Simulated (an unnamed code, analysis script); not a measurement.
# Exchange enhancement of the Pauli spin susceptibility in AlCo

Cobalt is a ferromagnet, but in ordered AlCo, with the CsCl structure, each cobalt atom is surrounded by eight aluminium atoms. The compound is known as a weak paramagnet when well ordered, while cobalt atoms misplaced on aluminium sites can carry moments of their own. Anyone who wants to estimate such defects from a magnetisation curve must know how strongly the perfect metal responds. Part of that response is the Pauli spin susceptibility, which exchange enlarges by a factor S. Here S and the moment in a field are found from computed energies of the state without magnetic order.

| quantity | symbol | value | unit | origin |
| --- | --- | --- | --- | --- |
| density of states at the Fermi level, both spins, broadened by the smearing | N | 0.7041 | states/eV per cell | computed [1] |
| fixed moment per cell, point 1 | M_1 | 0.167 | μB | set in the calculation |
| free energy per cell there, less that at zero moment | E_1 | 10.38 | meV | computed [2] |
| fixed moment per cell, point 2 | M_2 | 0.333 | μB | set in the calculation |
| free energy per cell there, less that at zero moment | E_2 | 41.57 | meV | computed [2] |
| applied field | B | 300 | T | field of the reference calculation |
| formula units in the cell | n | 1 | – | from the cell |

[1] Computed: unnamed code, PBE, k mesh 14×14×14, no spin polarisation, smearing 0.05 eV.

[2] Computed: unnamed code, PBE, k mesh 14×14×14, total moment held fixed, smearing 0.05 eV.

Constants: μ_B = 5.7884×10⁻⁵ eV/T; N_A = 6.0221×10²³ 1/mol; μ_B = 9.2740×10⁻²⁴ J/T; e = 1.6022×10⁻¹⁹ C; k_B = 1.3806×10⁻²³ J/K.

## A student's solution, containing one error

Moments M are counted in μ_B per cell. I divide each energy by M² and extrapolate to M = 0:

y₁ = E₁/M₁² = 10.38/0.167² = 372.2 meV/μ_B²

y₂ = E₂/M₂² = 41.57/0.333² = 374.9 meV/μ_B²

a = y₁ − (y₂ − y₁) M₁²/(M₂² − M₁²)

a = 372.2 − 2.700 × 0.167²/(0.333² − 0.167²) = 371.3 meV/μ_B²

The Stoner parameter follows, with a in eV:

I = 2/N − 4a = 2/0.7041 − 4 × 0.3713 = 1.36 eV

The enhancement is

S = 1/(1 − IN) = 1/(1 − 1.36 × 0.7041) = 23.6

AlCo is therefore almost ferromagnetic, and 300 T should induce about 0.3 μ_B per cell.

*The comments that follow are the tutor's.*

## The energies contradict a near-instability

The values up to I are right; the last step is wrong. The student's own energies could have shown it. A field of 300 T offers about 17 meV per μ_B, so a moment of 0.333 μ_B would gain roughly 6 meV from the field. Making that moment costs 41.57 meV, so the field cannot hold it.

The criterion used belongs to the density of states of one spin, but N counts both. The derivation shows where the factor of two enters.

## Band energy against exchange

Take the density of states as constant near the Fermi level, N/2 for each spin, and measure the energy ε from that level. Moving M/2 electrons from down to up raises the upper filling limit by δ and lowers the other by δ:

(N/2) δ = M/2, so δ = M/N

The band energy rises by

∫₀^δ (N/2) ε dε − ∫₋δ^0 (N/2) ε dε = Nδ²/4 + Nδ²/4 = M²/(2N)

Next, treat exchange as a mean field: a moment m separates the two spin bands by Im. Transferring a further dm/2 electrons then gains Im dm/2, and in total

∫₀^M (Im/2) dm = IM²/4

The sum of cost and gain is

E = aM², with a = 1/(2N) − I/4

In a field, E − μ_B B M is least where dE/dM = μ_B B. Hence

M = μ_B B/(2a)

Since 2a = (1/N)(1 − IN/2), this is

M = S μ_B N B, with S = 1/(1 − IN/2) = 1/(2Na)

The product that counts is I times N/2.

Reversing all spins leaves the energy unchanged, so the next term is of fourth order:

E/M² = a + bM²

This is the line the student extrapolated. With it, the field condition becomes

M = μ_B B/(2a + 4bM²)

The same N fixes the electronic heat capacity. For constant N the thermal energy is

U − U₀ = 2N ∫₀^∞ ε dε/(exp(ε/k_B T) + 1) = 2N (k_B T)² π²/12 = (π²/6) N k_B² T²

Its temperature derivative is γT, with

γ = (π²/3) k_B² N

## The working from the enhancement onwards

Using a directly avoids the rounding of I:

S = 1/(2Na) = 1/(2 × 0.7041 × 0.3713) = 1.91

The moment without enhancement is

M_P = μ_B N B = 5.7884×10⁻⁵ × 0.7041 × 300 = 0.0122 μ_B

With enhancement it is

M = S M_P = 1.91 × 0.0122 = 0.0233 μ_B

The quartic coefficient and one iteration with it give

b = (y₂ − y₁)/(M₂² − M₁²) = 2.700/0.08300 = 32.5 meV/μ_B⁴

M_q = 17.37/(2 × 371.3 + 4 × 32.5 × 0.0233²) = 17.37/742.7 = 0.0234 μ_B

Here 17.37 meV is μ_B B. A positive b must lower the moment; the apparent rise from 0.0233 comes only from rounding S and M_P. The quartic term fitted to these two points is negligible at this field.

For the molar susceptibility, 1 J/T² = 0.1 emu, and the cell holds n = 1 formula unit:

χ = N_A μ_B (M/B)/n

χ = 6.0221×10²³ × 9.2740×10⁻²⁴ × (0.0233/300) × 0.1 = 43.4×10⁻⁶ emu/mol

The bare Sommerfeld coefficient, with e converting states/eV to states/J, is

γ = (π²/3) × (1.3806×10⁻²³)² × 0.7041/(1.6022×10⁻¹⁹) × 6.0221×10²³ × 10³ = 1.66 mJ/(mol K²)

| step | symbol | value | unit |
| --- | --- | --- | --- |
| E/M² at point 1 | y_1 | 372.2 | meV/μB² |
| E/M² at point 2 | y_2 | 374.9 | meV/μB² |
| quadratic coefficient at M → 0 | a | 371.3 | meV/μB² |
| Stoner parameter of the cell | I | 1.36 | eV |
| Stoner enhancement | S | 1.91 | – |
| moment in the field without enhancement (Pauli) | M_P | 0.0122 | μB |
| moment in the field with enhancement | M | 0.0233 | μB |
| quartic coefficient | b | 32.5 | meV/μB⁴ |
| moment with the quartic term, one iteration of M = μ_B B/(2a + 4bM²) | M_q | 0.0234 | μB |
| molar spin susceptibility in cgs units | χ | 43.4 | 10⁻⁶ emu/mol |
| bare Sommerfeld coefficient | γ | 1.66 | mJ/(mol K²) |

## Against a self-consistent run in the field

| quantity | estimate | reference | unit | estimate less reference |
| --- | --- | --- | --- | --- |
| induced moment per cell, Pauli | 0.0122 | 0.0269 (a) | μB | −0.0147 (−55 %) |
| induced moment per cell, Stoner-enhanced | 0.0233 | 0.0269 (a) | μB | −0.00360 (−13.4 %) |
| induced moment per cell, with the quartic term | 0.0234 | 0.0269 (a) | μB | −0.00350 (−13.0 %) |

(a) Full calculation: unnamed code, PBE, k mesh 14×14×14, self-consistent run in a uniform Zeeman field of 300 T, smearing 0.05 eV.

The reference is itself a PBE calculation, with the field acting on the spins. The bare Pauli moment is less than half of it; exchange removes most of the deficit, but the estimate remains 13.4 % low.

Both routes use the same functional, mesh and smearing, and for converged runs dE/dM = μ_B B links them exactly. An error of PBE therefore cannot explain the gap. Nor can an error in the tabulated N, which cancels from M = μ_B B/(2a). Rounding of the fixed moments affects a by less than about one per cent.

What remains is the range of moments. At the first fixed moment the filling limits have shifted by M₁/N, about 0.24 eV; in the field run they shift by about 0.04 eV. The full calculation shows that the metal is softer at small M than the extrapolation says: the field needed per unit of moment is more than a quarter higher at M₁ than in the field run.

Two points at larger moments cannot reveal this. Their values of E/M² are nearly equal, which looks like a good quadratic law, but the straight line through them does not hold down to M = 0. Why the metal is softer at small moments remains open. The table gives N only at the Fermi level of the state without a moment, not at the shifted filling limits. All values also come from one k mesh and one smearing, so they cannot show whether the softening would persist on a denser mesh.

## What the result says about AlCo

Exchange roughly doubles the spin susceptibility: S is 1.91 from the fixed moments, and the field run divided by the Pauli moment gives 2.20. At this mesh and smearing, that is a moderate enhancement, well away from ferromagnetism; how far S would change on a denser mesh is not tested here. I is less secure than S, because it is the difference of two larger terms: a 10 % increase in N would lower I by about 0.3 eV, but S by only about a tenth.

The value of χ should not be subtracted from a measured curve as the whole background. Orbital paramagnetism can rival the spin part in a cobalt compound, and the diamagnetism of the electrons must be added too. The constant-N model would fail where the density of states changes sharply within the shift M/N, and the mean field would overestimate S close to magnetic order, where spin fluctuations matter.

To improve the estimate, hold the moment near 0.05 μ_B, with the same mesh and smearing and tight convergence. In that softer range a is lower, so S and the predicted moment are higher. This brings the estimate closer to the field run, but does not test the mesh; for that, both routes must be repeated on a denser one.

Measured cost of this study's runs, whether or not they are used above (unnamed code, SCF, AlCo, 2 atoms, k-mesh 14×14×14, cutoff 420 eV), on shared hosts:

| level | hardware | runs | wall time |
| --- | --- | --- | --- |
| PBE, spin-polarised | 2 threads of Arm Neoverse V1 | 1 | 4.6 s |
| PBE | 1 thread of Arm Neoverse V1 | 2 | 2.2 to 2.3 s each |
| PBE, spin-polarised | 1 thread of Arm Neoverse V1 | 13 | 4.7 to 7.1 s each |

[Starting structures of one or more of these runs were taken from the Materials Project.]
